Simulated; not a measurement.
## Where V_C-V_C puts its levels in the gap of C (Fd-3m)

Aim: at which Fermi levels does V_C-V_C in C (Fd-3m) change its charge? The model is a cell of 128 host atoms with 2 C taken out.

Program: an electronic-structure code. Level of theory: place-levels on PBEsol runs: charge-transition levels and formation energies with image-charge correction and potential alignment at the atomic sites; PAW set soft_1. Results are calculated unless marked as measured.

The experiments to compare with:

For C, diamond (bulk crystal), “Fermi level pinning by defects can explain the large reported carbon 1s binding energy variations in diamond” (2019, arxiv:1902.02958) quotes earlier work: band gap (band gap, experimental literature value) 5.5 eV [literature value quoted in passing in the introduction; temperature not stated].

Report form: the programs' logs are mostly left out.

### Step 1. The starting structure

The cell holds 126 atoms: 126 C. Its edges and angles: a = 10.052 Å, b = 10.052 Å, c = 10.052 Å, α = 60.0°, β = 60.0°, γ = 60.0°. It derives from C (space group Fd-3m). Nearest the centre at fractional (0.406, 0.531, 0.531): C53 at 1.94 Å, C84 at 1.94 Å, C83 at 1.94 Å, C54 at 1.94 Å, C77 at 1.94 Å, C60 at 1.94 Å, C55 at 2.63 Å, C76 at 2.63 Å.

Screening for the image-charge correction: ε∞ = 5.87, ε0 = 5.87, from a response run on this crystal (DFPT, PBEsol) at that run's own cell.

The cell's shortest repeat is 10.1 Å.

### Step 2. The runs of each charge state

A transition level is the Fermi level at which two charge states cost the same, so each charge needs its own total energy, at its own relaxed structure.

Random displacements of about 0.05 Å break the site symmetry at the start, so that the relaxation can reach a distorted minimum if there is one. Forces are taken at one point at (¼, ¼, ¼). The cell holds 2 electrons more than the neutral one, with a uniform background that keeps it neutral on the whole.

The sampling was tested on the host first: at the k-points planned (1x1x1 shifted 0.25 0.25 0.25) its energy lies 0.034 eV an atom from the dense-mesh value, so the final energies take a denser sampling.

One state's input; the others differ in charge, spin, start and seed, and in occupations where the table says so.

File qm2.relax/input.yaml:

```yaml
crystal:
  lattice:
    - [0.0, 7.10752372, 7.10752372]
    - [7.10752372, 0.0, 7.10752372]
    - [7.10752372, 7.10752372, 0.0]
  atoms:
    - { symbol: C, position: [0.0, 0.0, 0.0] }
    - { symbol: C, position: [0.0625, 0.0625, 0.0625] }
[... 43 atom lines left out ...]
    - { symbol: C, position: [0.3125, 0.3125, 0.5625] }
[... 1 atom line left out ...]
    - { symbol: C, position: [0.3125, 0.3125, 0.8125] }
[... 3 atom lines left out ...]
    - { symbol: C, position: [0.3125, 0.5625, 0.3125] }
    - { symbol: C, position: [0.25, 0.5, 0.5] }
    - { symbol: C, position: [0.25, 0.5, 0.75] }
    - { symbol: C, position: [0.3125, 0.5625, 0.8125] }
[... 3 atom lines left out ...]
    - { symbol: C, position: [0.3125, 0.8125, 0.3125] }
    - { symbol: C, position: [0.25, 0.75, 0.5] }
    - { symbol: C, position: [0.3125, 0.8125, 0.5625] }
[... 14 atom lines left out ...]
    - { symbol: C, position: [0.5, 0.25, 0.5] }
    - { symbol: C, position: [0.5625, 0.3125, 0.5625] }
    - { symbol: C, position: [0.5, 0.25, 0.75] }
    - { symbol: C, position: [0.5625, 0.3125, 0.8125] }
[... 2 atom lines left out ...]
    - { symbol: C, position: [0.5, 0.5, 0.25] }
    - { symbol: C, position: [0.5625, 0.5625, 0.3125] }
    - { symbol: C, position: [0.5625, 0.5625, 0.5625] }
    - { symbol: C, position: [0.5, 0.5, 0.75] }
[... 3 atom lines left out ...]
    - { symbol: C, position: [0.5, 0.75, 0.25] }
    - { symbol: C, position: [0.5625, 0.8125, 0.3125] }
    - { symbol: C, position: [0.5, 0.75, 0.5] }
[... 34 atom lines left out ...]
    - { symbol: C, position: [0.8125, 0.8125, 0.8125] }
  host:
    repeats: [4, 4, 4]
    atoms:
      - { symbol: C, position: [0.0, 0.0, 0.0] }
      - { symbol: C, position: [0.25, 0.25, 0.25] }
total_charge: -2
basis:
  ecutwfc: 420
  xc_grid: 2
hamiltonian:
  xc: pbesol
  pseudopotentials: { kind: paw, paw: { folder: soft_1 }, xc_functional: pbe }
kpoints:
  mp_grid: { grid: [1, 1, 1], shift: [0.25, 0.25, 0.25] }
scf:
  occupations: { method: fixed }
  max_iter: 80
output:
  forces: true
  charged_corrections:
    epsilon: 5.87
    static_epsilon: 5.87
    defect_position: [0.40625, 0.53125, 0.53125]
relax:
  f_tol: 0.02
  max_steps: 80
  random_displacement: { amplitude: 0.05, seed: 7014 }
checkpoint:
  write: "../qm2.relax.run"
  compress: false
  write_wavefunctions: true
  write_every: 100000
```

On the command line:

```bash
$ dft run input.yaml --threads 4 --pin off --max-ram 15073MiB --backend cpu --events-out ev --progress --plain --runs-dir out
```

The relaxed structure is kept and the sampling changed to a 2×2×2 shifted mesh.

The run of this state that the levels use, under PBEsol:

File qm2.point/input.yaml:

```yaml
crystal:
  checkpoint: "../qm2.relax.run"
  host: checkpoint
total_charge: -2
basis:
  ecutwfc: 420
  xc_grid: 2
hamiltonian:
  xc: pbesol
  pseudopotentials: { kind: paw, paw: { folder: soft_1 }, xc_functional: pbe }
kpoints:
  mp_grid: { grid: [2, 2, 2], shift: [0.5, 0.5, 0.5] }
scf:
  occupations: { method: fermi_dirac, width: 0.01 }
  max_iter: 80
output:
  forces: true
  eigenvalues: true
  charged_corrections:
    epsilon: 5.87
    static_epsilon: 5.87
    defect_position: [0.40625, 0.53125, 0.53125]
  eigenstates: { localisation: true }
  populations: true
checkpoint:
  read: "../qm2.relax.run"
  write: "../qm2.point.run"
  compress: false
  write_wavefunctions: false
  write_every: 100000
```

Relaxations under PBEsol at one point at (¼, ¼, ¼); times on 4 threads of Arm Neoverse V2, shared host:

```
charge  moment (μB)  occupations    outcome  steps  largest displacement against the far atoms (Å)     time
    −2            0        fixed  converged      6                                            0.08     94 s
    −2            2        fixed  converged      8                                            0.10  8.7 min
    −1            1        fixed  converged      7                                            0.10  6.8 min
     0            0        fixed  converged     11                                            0.11  3.4 min
     0            2        fixed  converged      6                                            0.09  4.1 min
    +1            1        fixed  converged      6                                            0.12  4.8 min
    +2            0        fixed  converged      7                                            0.12     93 s
    +2            2        fixed  converged      7                                            0.12  4.9 min
```

Single points under PBEsol at a 2×2×2 shifted mesh; times on 4 threads of Arm Neoverse V2, shared host:

```
charge  moment (μB)  occupations    outcome     time
    −2            0  fermi-dirac  converged  1.9 min
    −2            2  fermi-dirac  converged  2.3 min
    −1            1  fermi-dirac  converged  5.7 min
     0            0  fermi-dirac  converged  2.1 min
     0            2  fermi-dirac  converged    5 min
    +1            1  fermi-dirac  converged  2.4 min
    +2            0  fermi-dirac  converged  1.9 min
    +2            2  fermi-dirac  converged  5.6 min
```

Distances (Å) from the ideal centre to the nearest atoms after relaxation with PBEsol:

```
charge  moment (μB)      1.      2.      3.      4.      5.      6.
    −2            0  C 1.99  C 1.99  C 2.00  C 2.00  C 2.01  C 2.01
    −2            2  C 2.00  C 2.00  C 2.00  C 2.00  C 2.03  C 2.03
    −1            1  C 2.00  C 2.00  C 2.01  C 2.01  C 2.02  C 2.03
     0            0  C 1.99  C 2.00  C 2.02  C 2.02  C 2.03  C 2.03
     0            2  C 2.02  C 2.02  C 2.02  C 2.02  C 2.02  C 2.03
    +1            1  C 2.02  C 2.02  C 2.03  C 2.03  C 2.05  C 2.05
    +2            0  C 2.05  C 2.05  C 2.05  C 2.05  C 2.05  C 2.06
    +2            2  C 2.03  C 2.03  C 2.03  C 2.03  C 2.04  C 2.05
```

### Step 3. Placing the levels, PBEsol

A charged cell interacts with its images and the background, and its potential has another zero than the host's. place-levels removes the first by a point-charge model, screened by the static dielectric constant since the ions have relaxed around the charge, and the second by comparing potentials at atoms far from the defect.

The host is a run of the defect-free crystal in the same cutoffs, grids and k-points, so that basis and sampling errors cancel in part in the differences. The host is run in a cell of 2 atoms on a matching mesh. Its band edges are searched through the zone by a band path, so the gap is smaller than, or equal to, that on the mesh. Chemical potentials are energies per atom of C (diamond), run with the same functional and cutoff. Carbon is taken as diamond, which semilocal functionals can put about 0.1 eV an atom over graphite.

File levels.point.yaml:

```yaml
host:
  run: host.point.run
states: [qm2.point.run, qm2_M2.point.run, qm1_M1.point.run, q0.point.run, q0_M2.point.run, qp1_M1.point.run, qp2.point.run, qp2_M2.point.run]
geometry_from:
  qm2.point.run: qm2.relax.run
  qm2_M2.point.run: qm2_M2.relax.run
  qm1_M1.point.run: qm1_M1.relax.run
  q0.point.run: q0.relax.run
  q0_M2.point.run: q0_M2.relax.run
  qp1_M1.point.run: qp1_M1.relax.run
  qp2.point.run: qp2.relax.run
  qp2_M2.point.run: qp2_M2.relax.run
  host.point.run: host.relax.run
chemical_potentials:
  C:
    energy: -246.668769
    dataset: "<sha256 of the dataset>"
epsilon: 5.87
static_epsilon: 5.87
vertical:
  - { from: qm2.point.run, to: qm2.point_neutral.run }
  - { from: qm2_M2.point.run, to: qm2_M2.point_neutral.run }
  - { from: qm1_M1.point.run, to: qm1_M1.point_neutral.run }
  - { from: qp1_M1.point.run, to: qp1_M1.point_neutral.run }
  - { from: qp2.point.run, to: qp2.point_neutral.run }
  - { from: qp2_M2.point.run, to: qp2_M2.point_neutral.run }
```

On the command line:

```bash
$ dft place-levels levels.point.yaml -- --threads 4 --pin off --max-ram 15073MiB
```

It took 1.2 s on 4 threads of Arm Neoverse V2, shared host.

Levels between the charges placed, in eV above the valence top:

```
        gap (eV)  (+2/+1)  (+1/0)  (0/−1)  (−1/−2)
PBEsol      4.02     0.00    0.68    1.83     2.98
```

Corrections by state:

```
charge  moment (μB)  image terms and alignment (eV)  band filling (eV)  ε used  over the lowest of its charge, as the program ranks them, band filling apart (eV)
    +2          0.0                           0.581             -0.273    5.87                                                                              0.000
    +1          1.0                          -0.035                  -    5.87                                                                              0.000
     0          2.0                           0.000                  -       -                                                                              0.000
    −1          1.0                           0.711                  -    5.87                                                                              0.000
    −2          0.0                           2.123                  -    5.87                                                                              0.000
    +2          2.0                           0.459                  -    5.87                                                                              0.960
     0          0.0                           0.000                  -       -                                                                              0.138
    −2          2.0                           2.114                  -    5.87                                                                              0.117
```

The charged structures listed were also run neutral, and place-levels reads from each pair, by the potential or the spins, how wide the charge is by which they differ; that can be the carrier of either run.

```
charge  rms radius (Å)  spread where it is widest against the cell (Å)  wide from (Å)  reading
    +2             2.7                                            1.64           1.42     wide
    +1             2.6                                            1.56           1.42     wide
    −1             2.5                                            1.55           1.42     wide
    −2             2.5                                            1.47           1.42     wide
```

The neutral runs of these pairs need not share the spin of the lowest neutral state, and very wide values only mean spread over the cell.

From the program's caveats on the states, each cut to its opening words:

- charge +2, +1 (1 μB), −1 (1 μB), −2 (2 μB): it parts from the run at its places by a charge that spreads by about 1.6 Å along one vector (1.4 Å or more is wide), by its potential at epsilon 5.87, taken [...]
- charge +2: a band-filling correction moves a carrier to the host's band edge, which changes its energy by -0.273 eV
- charge −1 (1 μB): its moments are held at its close (magnetization.spin_locking), by a field of 0.044 eV a Bohr magneton, and its energy and levels are of the state that this [...]
- charge −2: it parts from the run at its places by a charge that spreads by about 1.5 Å along one vector (1.4 Å or more is wide), by its potential at epsilon 5.87, taken [...]
- charge +2 (2 μB): it parts from the run at its places by a charge that spreads by about 2 Å along one vector (1.4 Å or more is wide), by its potential at epsilon 5.87, taken for [...]
- charge +2 (2 μB): its moments are held at its close (magnetization.spin_locking), by a field of 0.567 eV a Bohr magneton, and its energy and levels are of the state that this [...]

Chemical potentials of the elements' reference phases, run alike. Formation energy by charge state (elemental references; gap 4.02 eV):

```
charge  at valence top (eV)  at conduction bottom (eV)  correction included (eV)
    +2                 8.67                      16.71                      0.31
    +1                 8.67                      12.69                     -0.03
     0                 9.35                       9.35                      0.00
    −1                11.18                       7.16                      0.71
    −2                14.16                       6.12                      2.12
```

Fermi level (eV), lowest formation energy (eV) and a bar from the least value:
```
     0.00       8.67 ########################
     0.37       9.03 ###########################
     0.73       9.35 ##############################
     1.10       9.35 ##############################
     1.46       9.35 ##############################
     1.83       9.35 ##############################
     2.19       8.98 ###########################
     2.56       8.62 #######################
     2.92       8.25 ####################
     3.29       7.58 ##############
     3.65       6.85 #######
     4.02       6.12
```

### Step 4. The same at the relaxations' own k-points

The relaxations' own energies give the levels at their sampling, for comparison.

File levels.relax_mesh.yaml:

```yaml
host:
  run: host.relax.run
states: [qm2.relax.run, qm2_M2.relax.run, qm1_M1.relax.run, q0.relax.run, q0_M2.relax.run, qp1_M1.relax.run, qp2.relax.run, qp2_M2.relax.run]
chemical_potentials:
  C:
    energy: -246.668769
    dataset: "<sha256 of the dataset>"
```

On the command line:

```bash
$ dft place-levels levels.relax_mesh.yaml -- --threads 4 --pin off --max-ram 15073MiB
```

Elapsed: 0.35 s, on 4 threads.

Levels between neighbouring charges, in eV above the valence top:

```
                        gap (eV)  (+2/+1)  (+1/0)  (0/−1)  (−1/−2)
one point at (¼, ¼, ¼)      4.01    -0.03    0.70    1.84     2.93
  a 2×2×2 shifted mesh      4.02     0.00    0.68    1.83     2.98
```

Going from one point at (¼, ¼, ¼) to a 2×2×2 shifted mesh moves the levels that carry no band-filling term by up to 0.05 eV and formation energies against the elements by up to 0.86 eV; band-filling terms, which differ between samplings, are in these energies.

### Step 5. What came out

* gap of the host: 4.02 eV (PBEsol)
* level (plus 2/plus 1): 0.00 eV above the valence top (-0.27 eV above the valence top without the band-filling term)
* level (plus 1/0): 0.68 eV above the valence top
* level (0/minus 1): 1.83 eV above the valence top
* level (minus 1/minus 2): 2.98 eV above the valence top
* lowest of the charges placed, just above the valence top (0.02 eV): +1
* lowest of the charges placed, just below the conduction bottom (0.02 eV): −2
* lowest formation energy at mid-gap of the charges run, elemental references: 9.17 eV

**Reading.** Of the charges placed (−2, −1, 0, +1 and +2), the lowest changes at 0.68 eV (+1/0), 1.83 eV (0/−1) and 2.98 eV (−1/−2) above the valence top, in a gap of 4.02 eV. (−1/−2) lies nearer to a band edge than the share of the finite-size correction in it (1.41 eV), and that correction holds for a localised charge alone. Charges below −2 were not placed, so these runs say nothing of levels that involve them. States placed: +2 at 0 μB and 2 μB; +1 at 1 μB; 0 at 2 μB and 0 μB; −1 at 1 μB; −2 at 0 μB and 2 μB. Other spin states or structures, where not listed, weren't placed. The program finds carriers beyond a band edge of the host and adds a band-filling term at charge +2 (-0.27 eV); steps to such a charge show no bound level, and a defect level inside a band would be read the same way. Corrections reach 2.1 eV, so the cell is small for these charges and their levels are rough. Going from one point at (¼, ¼, ¼) to a 2×2×2 shifted mesh moves the levels that carry no band-filling term by up to 0.05 eV and formation energies against the elements by up to 0.86 eV; band-filling terms, which differ between samplings, are in these energies. What this leaves open: PBEsol makes the gap too small and tends to spread out bound carriers; force components of up to 0.60 eV/Å remain in a run at the final settings.

Comparison with the measured values:

| quantity | measured | PBEsol |
| --- | --- | --- |
| band gap (least gap of the host) (eV) | 5.5 | 4.02 (-1.48 eV) |

Measured values from arxiv:1902.02958 (2019).

How well it matches: The band gap is off by -1.48 eV: a clear miss. Local and semilocal functionals usually give gaps below the measured ones. Zero-point and thermal motion shift the measured gap.

[Logs are printed without paths, hosts, clocks, repeated set-up lines and the standing remarks that a program may print on its own settings, such as how far it seeks lower states.]

[Hosts, paths, dates, database ids (printed as entryN), source tags and the programs' standing remarks are cut or masked in the printed files.]

[Where a table of states has a column of steps, it counts the stored structures, which are thinned; the runs took as many ionic steps or more.]

[A defect's name tells the site on which it was built; relaxed atoms can leave that site.]

[For some hosts the program warned that the k-mesh of the response run may be too coarse for force constants and the static dielectric constant; such warnings are not shown here.]
